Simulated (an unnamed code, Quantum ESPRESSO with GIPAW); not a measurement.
# Working through the 17O shielding tensor of SiO2

A GIPAW calculation (PBEsol, plane-wave PAW, Quantum ESPRESSO with GIPAW in a patched development version; no macroscopic shape term) gives this shielding tensor, in ppm and Cartesian axes, for one O site of SiO2 (atom 4; bridging Si-O-Si, 142°; site symmetry 1):

```
    189.89      -22.78       20.01
    -21.63      211.84      -26.95
     21.21      -26.12      203.36
```

The cell is the P3_221 form of a database entry, atoms relaxed, static and at 0 K.

**Task.** Find the isotropic shielding, the principal values, span and skew, and the reduced anisotropy and asymmetry.

1. The isotropic value is a third of the trace: (189.89 + 211.84 + 203.36) / 3 = 201.7 ppm.

2. Line positions depend to first order on the symmetric part alone, (σ + σᵀ)/2. The antisymmetric part, at most 0.6 ppm here, drops out. Less the isotropic value, the symmetric part is

```
    -11.81      -22.20       20.61
    -22.20       10.14      -26.54
     20.61      -26.54        1.66
```

3. For this traceless matrix D, let p = tr(D²)/6 = 581.5 and q = det(D)/2 = 13636. With φ = arccos(q / p^(3/2)) / 3 = 4.49°, the eigenvalues are 2√p cos(φ + 120°·m): 48.1, -20.8 and -27.3. So σ11 = 174.4, σ22 = 180.9 and σ33 = 249.8 ppm.

4. Span Ω = σ33 − σ11 = 75.4 ppm. Skew κ = 3(σ_iso − σ22)/Ω = 0.83.

5. In the Haeberlen order, zz is the value farthest from σ_iso (249.8), yy the nearest (180.9). The reduced anisotropy is σ_zz − σ_iso = 48.1 ppm and η = (σ_yy − σ_xx)/(σ_zz − σ_iso) = 0.14.

6. From the shielding alone, a static powder pattern of a rigid site is 75.4 ppm wide, with its peak 68.8 ppm from the most shielded edge; the quadrupolar coupling of this nucleus reshapes it and can swamp it.

Measured cost of this study's runs, whether or not they are used above (PBEsol, SiO2, 9 atoms, k-mesh 4×4×3, cutoff 55 Ry), all on 4 MPI ranks of Arm Neoverse V1, shared host:

| program | run | wall time |
| --- | --- | --- |
| Quantum ESPRESSO's pw.x | SCF | 2 min |
| Quantum ESPRESSO's gipaw.x | NMR shieldings | 6.9 min |

Each time is that of one step. Some steps read the files of earlier runs, which need not all be listed here.

[Banner, clock, file and message-heading lines were taken out of the pw.x and gipaw.x logs.]

[Logs are printed without paths, hosts, clocks, repeated set-up lines and the standing remarks that a program may print on its own settings, such as how far it seeks lower states.]

[Hosts, paths, dates, database ids (printed as entryN), source tags and the programs' standing remarks are cut or masked in the printed files.]

[This study's Quantum ESPRESSO runs used a patched development version (8.0dev).]
